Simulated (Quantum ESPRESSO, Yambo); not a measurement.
# FeS2 (Marcasite): G0W0 on several meshes in Yambo, part 2 of 2

Aim: the GW shift of FeS2 (Marcasite) against the k mesh.

Quantum ESPRESSO 7.5 and Yambo 5.3.0; PBE and many-body steps on it, plane waves. Known limits of the many-body steps: not at the basis limit; no spin polarisation; d states lean on the start; coarse k mesh.

So far. Step 4 (4×2×4): The gap on the mesh goes from 0.82 eV to 0.30 eV, a correction of −0.52 eV. Step 5 (Empty states on the mesh, 2×2×2 mesh, 166 bands): On this mesh the gap is 0.941 eV.

## (7) 2×2×2

This step: G0W0 on PBE, plane waves, norm-conserving pseudopotentials.

Contents of gw11.in:

```
HF_and_locXC
gw0
dyson
ppa
em1d
rim_cut
RandQpts= 1000000
RandGvec= 1 RL
EXXRLvcs= 82 Ry
VXCRLvcs= 328 Ry
Chimod= "HARTREE"
% BndsRnXp
 1 | 166 |
%
NGsBlkXp= 10 Ry
% LongDrXp
 1 | 1 | 1 |
%
% GbndRnge
 1 | 166 |
%
DysSolver= "n"
ExtendOut
PPAPntXp= 27.21138 eV
% QPkrange
 5 | 5 | 27 | 30 |
 4 | 4 | 27 | 30 |
 1 | 1 | 27 | 30 |
%
```

Launch:

```bash
$ OMP_NUM_THREADS=2 mpirun -n 2 yambo -F gw11.in -J gw11 -C gw11 > gw11.log
```

What it wrote:

```text
 Yambo, version 5.3.0

 [02] CORE Variables Setup
 =========================

  [... cell, symmetries and grids as in the set-up ...]

  [02.05] Energies & Occupations
  ==============================

  [X] === General ===
  [X] Electronic Temperature                        :  0.000000  0.000000 [eV K]
  [X] Bosonic    Temperature                        :  0.000000  0.000000 [eV K]
  [X] Finite Temperature mode                       : no
  [X] El. density                                   :  0.68588E+24 [cm-3]
  [X] Fermi Level                                   :  12.35374 [eV]

  [X] === Gaps and Widths ===
  [X] Conduction Band Min                           :  0.941306 [eV]
  [X] Valence Band Max                              :  0.000000 [eV]
  [X] Filled Bands                                  :  28
  [X] Empty Bands                                   :   29  166
  [X] Direct Gap                                    :  1.173163 [eV]
  [X] Direct Gap localized at k                     :   4
  [X] Indirect Gap                                  :  0.941306 [eV]
  [X] Indirect Gap between kpts                     :   5   4
  [X] Last valence band width                       :  0.774742 [eV]
  [X] 1st conduction band width                     :  0.975333 [eV]

 [03] Transferred momenta grid and indexing
 ==========================================

 IBZ Q-points                                      :   8
 BZ  Q-points                                      :   8

 K/Q-points units:
 rlu = crystal or reduced units; cc = cartesian coordinates; iku = interal k-units

 Q [1]          [rlu]:  0.000000  0.000000  0.000000
 Q [2]          [rlu]:  0.000000  0.000000 -0.500000
 Q [3]          [rlu]:  0.000000 -0.500000  0.000000
[...]
PP Number of Atomic Species                      :  2
  NLCC RL compoments                               :   55335

 [xc] E_xc :  -35.07698 [Ha]
      E_xc :  -70.15395 [Ry]

  Local XC kind (lXC) : Perdew, Burke & Ernzerhof(X)+Perdew, Burke & Ernzerhof(C)
  Non-Local XC kind (nlXC) : Hartree-Fock

  Corrections @ K [1] :  [eV]
 <27|nlXC|27> = -30.70453 -0.25404E-17 <27|lXC|27> = -26.45064 -0.37790E-15
 <28|nlXC|28> = -27.66659 -0.17192E-16 <28|lXC|28> = -25.61475 -0.27145E-19
 <29|nlXC|29> = -9.440924  0.28467E-17 <29|lXC|29> = -13.29079 -0.18882E-15
[...]
Corrections @ K [4] :  [eV]
[...]
Corrections @ K [5] :  [eV]
[...]
<29|nlXC|29> = -13.23473  0.90605E-17 <29|lXC|29> = -17.25170 -0.94406E-16
 <30|nlXC|30> = -13.23569  0.43558E-17 <30|lXC|30> = -17.25182 -0.14162E-15

 [08] Dyson equation: Newton solver
 ==================================

  [08.01] G0W0 (W PPA)
  ====================

  [  GW  ] Bands range     :    1  166
  [GW/PPA] G damping       :  0.100000 [eV]

  QP @ state[ 1 ] K range:  1  1
  QP @ state[ 1 ] b range:  27  30
  QP @ state[ 2 ] K range:   4   5
  QP @ state[ 2 ] b range:  27  30

   Sc/G bands                                       :    1  166
   Sc/G damping                                     :  0.100000 ev
   Sc bands terminator                              : no
   Sx RL components                                 :   6915

   QP @ state[ 1 ] K range                          :  1  1
   QP @ state[ 1 ] b range                          :  27  30
   QP @ state[ 2 ] K range                          :   4   5
   QP @ state[ 2 ] b range                          :  27  30
   GF energies kind                                 : Perdew, Burke & Ernzerhof(X)+Perdew, Burke & Ernzerhof(C)
   GF WF`s kind                                     : Perdew, Burke & Ernzerhof(X)+Perdew, Burke & Ernzerhof(C)
   Xs energies kind                                 : Perdew, Burke & Ernzerhof(X)+Perdew, Burke & Ernzerhof(C)
   Xs WF`s kind                                     : Perdew, Burke & Ernzerhof(X)+Perdew, Burke & Ernzerhof(C)

 [11] Game Over & Game summary
```

Numbers from this step:

```
G0W0 gap on the points computed              : 0.5593 eV
starting gap on the mesh                     : 0.9413 eV
k of the valence top                         : 0, -0.5, -0.5
k of the conduction bottom                   : 0, 0, 0
least direct G0W0 gap on the computed points : 0.6681 eV
Z at the valence top                         : 0.7062
Z at the conduction bottom                   : 0.7830
```

Against G0W0 in Yambo (4×2×4 mesh, 166 bands, screening to 136.1 eV, Godby-Needs plasmon pole), the gap moves by +0.258 eV.

## (8) Empty states on the mesh, 4×4×4 mesh, 166 bands

This step: Quantum ESPRESSO 7.5; DFT, PBE, plane waves, norm-conserving pseudopotentials.

Contents of pw.in:

```
&control
  calculation = 'nscf'
  prefix = 'x'
  outdir = 'o'
  pseudo_dir = 'pseudo'
/
&system
  ibrav = 0
  nat = 6
  ntyp = 2
  ecutwfc = 82.0
  nbnd = 166
  force_symmorphic = .true.
/
&electrons
  conv_thr = 1e-9
  electron_maxstep = 80
  diago_full_acc = .true.
  diago_thr_init = 5e-6
/
ATOMIC_SPECIES
  Fe 55.845 Fe.upf
  S 32.06 S.upf
CELL_PARAMETERS angstrom
  4.4446000000 0.0000000000 0.0000000000
  0.0000000000 5.4246000000 0.0000000000
  0.0000000000 0.0000000000 3.3864000000
ATOMIC_POSITIONS crystal
  Fe 0.0000000000 0.0000000000 0.0000000000
  Fe 0.5000000000 0.5000000000 0.5000000000
  S 0.2067948543 0.3748408759 0.0000000000
  S 0.7932051457 0.6251591241 0.0000000000
  S 0.7067948543 0.1251591241 0.5000000000
  S 0.2932051457 0.8748408759 0.5000000000
K_POINTS automatic
  4 4 4 0 0 0
```

Launch:

```bash
$ OMP_NUM_THREADS=1 mpirun -n 4 pw.x -nk 4 -in pw.in > pw.out
```

What it wrote:

```text
[banner, memory and clock lines left out]
Program PWSCF v.7.5 starts

     Atomic positions and unit cell read from directory:
     o/x.save/

     Message from routine setup:
     using ibrav=0 with symmetry is DISCOURAGED, use correct ibrav instead

     G-vector sticks info

     bravais-lattice index     =            0
     lattice parameter (alat)  =       8.3991  a.u.
     unit-cell volume          =     550.9793 (a.u.)^3
     number of atoms/cell      =            6
     number of atomic types    =            2
     number of electrons       =        56.00
[...]
[... 9 further rows ...]
[...]
79.6790  80.5423  80.8447  81.0035  81.4389  82.1124

          k = 0.0000 0.0000-0.6562 (  6922 PWs)   bands (ev):

[...]
40.9302  40.9302  41.8940  41.8940  42.4876  42.4876  43.7021  43.7021
     [... 9 further rows ...]
    77.9428  77.9428  78.5408  78.5408  79.1615  79.1615  80.3592  80.3592
    80.3859  80.3859  81.3008  81.3008  82.4297  82.4297

          k = 0.0000 0.2048 0.0000 (  6908 PWs)   bands (ev):

     [... further k-points ...]

     highest occupied, lowest unoccupied level (ev):    12.4718   13.2950

     XML data file, pseudopotentials, collected wavefunctions
```

Elapsed: 92 s, on 4 MPI ranks; peak memory 0.63 GiB.

Numbers from this step:

```
gap                                                           : 0.8232 eV
k of the valence top                                          : 0.25, 0, 0.25
k of the conduction bottom                                    : 0, -0.5, -0.5
least direct gap                                              : 1.134 eV
k points computed                                             : 30
lowest point of the top converged band, above the valence top : 67.7290 eV
```

On this mesh the gap is 0.823 eV.

## (9) Conversion and set-up

This step: Yambo 5.3.0; conversion and set-up on PBE, plane waves, norm-conserving pseudopotentials.

Launch:

```bash
$ (cd o/x.save; p2y > p2y.log; mv SAVE ../..); yambo > setup.log
```

What it wrote:

```text
 Yambo, version 5.3.0

 [02] CORE Variables Setup
 =========================

  [02.01] Unit cells
  ==================

  Cell kind             :  Unknown
  Atoms in the cell     :  Fe  S
  number of Fe atoms    :  2
  number of S  atoms    :   4

  List of atomic masses
  Mass of Fe    :  55.84500
  Mass of S     :  32.06000

  List of atomic coordinates    : [cc]
  Fe1       :  0.000000  0.000000  0.000000  order 1
  Fe2       :  4.199538  5.125504  3.199684  order 2
  S1       :  1.736886  3.842497  0.000000  order 3
  S2       :  6.662191  6.408511  0.000000  order 4
[...]
K/Q-points units:
 rlu = crystal or reduced units; cc = cartesian coordinates; iku = interal k-units

 Q [ 1]         [rlu]:  0.000000  0.000000  0.000000
 Q [ 2]         [rlu]:  0.000000  0.000000  0.250000
 Q [ 3]         [rlu]:  0.000000  0.000000 -0.500000
[...]
Q [ 8]         [rlu]:  0.000000 -0.500000  0.250000
 Q [ 9]         [rlu]:  0.000000 -0.500000 -0.500000
 Q [10]         [rlu]:  0.250000  0.000000  0.000000
     [... 18 further rows ...]
 Q [29]         [rlu]: -0.250000  0.250000 -0.250000
 Q [30]         [rlu]: -0.250000  0.250000  0.500000

  [03.01] X indexes
  =================

   [03.01.01] Sigma indexes
   ========================

 [06] Game Over & Game summary
```

## (10) 4×4×4

This step: G0W0 on PBE, plane waves, norm-conserving pseudopotentials.

gw12.in, as its differences from gw11.in of step 7:

```diff
@@ -25,4 +25,5 @@
 % QPkrange
- 5 | 5 | 27 | 30 |
- 4 | 4 | 27 | 30 |
+ 11 | 11 | 27 | 30 |
+ 9 | 9 | 27 | 30 |
+ 29 | 29 | 27 | 30 |
  1 | 1 | 27 | 30 |
```

Launch:

```bash
$ OMP_NUM_THREADS=2 mpirun -n 2 yambo -F gw12.in -J gw12 -C gw12 > gw12.log
```

What it wrote:

```text
 Yambo, version 5.3.0

 [02] CORE Variables Setup
 =========================

  [... cell, symmetries and grids as in the set-up ...]

  [02.05] Energies & Occupations
  ==============================

  [X] === General ===
  [X] Electronic Temperature                        :  0.000000  0.000000 [eV K]
  [X] Bosonic    Temperature                        :  0.000000  0.000000 [eV K]
  [X] Finite Temperature mode                       : no
  [X] El. density                                   :  0.68588E+24 [cm-3]
[...]
QP @ state[ 3 ] b range                          :  27  30
   QP @ state[ 4 ] K range                          :  29  29
   QP @ state[ 4 ] b range                          :  27  30
   GF energies kind                                 : Perdew, Burke & Ernzerhof(X)+Perdew, Burke & Ernzerhof(C)
   GF WF`s kind                                     : Perdew, Burke & Ernzerhof(X)+Perdew, Burke & Ernzerhof(C)
   Xs energies kind                                 : Perdew, Burke & Ernzerhof(X)+Perdew, Burke & Ernzerhof(C)
   Xs WF`s kind                                     : Perdew, Burke & Ernzerhof(X)+Perdew, Burke & Ernzerhof(C)

 [11] Game Over & Game summary
```

Numbers from this step:

- G0W0 gap on the mesh: 0.2980 eV
- starting gap on the mesh: 0.8232 eV
- k of the valence top: 0.25, 0, 0.25
- k of the conduction bottom: 0, 0, 0
- least direct G0W0 gap on the computed points: 0.6330 eV

Against G0W0 in Yambo (4×2×4 mesh, 166 bands, screening to 136.1 eV, Godby-Needs plasmon pole), the gap moves by −0.003 eV.

## (11) The runs together

| run | mesh | bands | screening cutoff (eV) | DFT gap (eV) | gap on the mesh (eV) | direct (eV) |
| --- | --- | --- | --- | --- | --- | --- |
| 4×2×4 | 4×2×4 | 166 | 136.1 | 0.823 | 0.301 | 0.645 |
| 2×2×2 | 2×2×2 | 166 | 136.1 | 0.941 | 0.559 | 0.668 |
| 4×4×4 | 4×4×4 | 166 | 136.1 | 0.823 | 0.298 | 0.633 |

## (12) Summary of results

```json
{"4×2×4": "0.301 eV", "2×2×2": "0.559 eV", "4×4×4": "0.298 eV", "known limits": "not at the basis limit; no spin polarisation; d states lean on the start; coarse k mesh"}
```

What this shows: 2×2×2: +0.258 eV against 4×2×4, +0.118 eV of it in the start. 4×4×4: −0.003 eV against 4×2×4. Bands and cutoff are finite, so the gap is not at the basis limit. The miss can reach some tenths of an eV and take either sign; the mesh is an error of its own. The 4×2×4 mesh is coarse for this cell, which bears on the long-range parts of exchange and screening. The runs have no spin polarisation. For a closed low-spin shell that is the natural state; where a d or f shell is open it is a constraint, and the gap is then not the crystal's own. With d states at the gap, one-shot GW leans hard on its start.

[Paths, hosts, dates, memory and timing lines, banners, echoed tables and standing remarks are left out of the program output.]

[Logs are printed without paths, hosts, clocks, repeated set-up lines and the standing remarks that a program may print on its own settings, such as how far it seeks lower states.]

[Runs of the session that timed out or met a known fault of the program may be left out.]

[Hosts, paths, dates, database ids (printed as entryN), source tags and the programs' standing remarks are cut or masked in the printed files.]
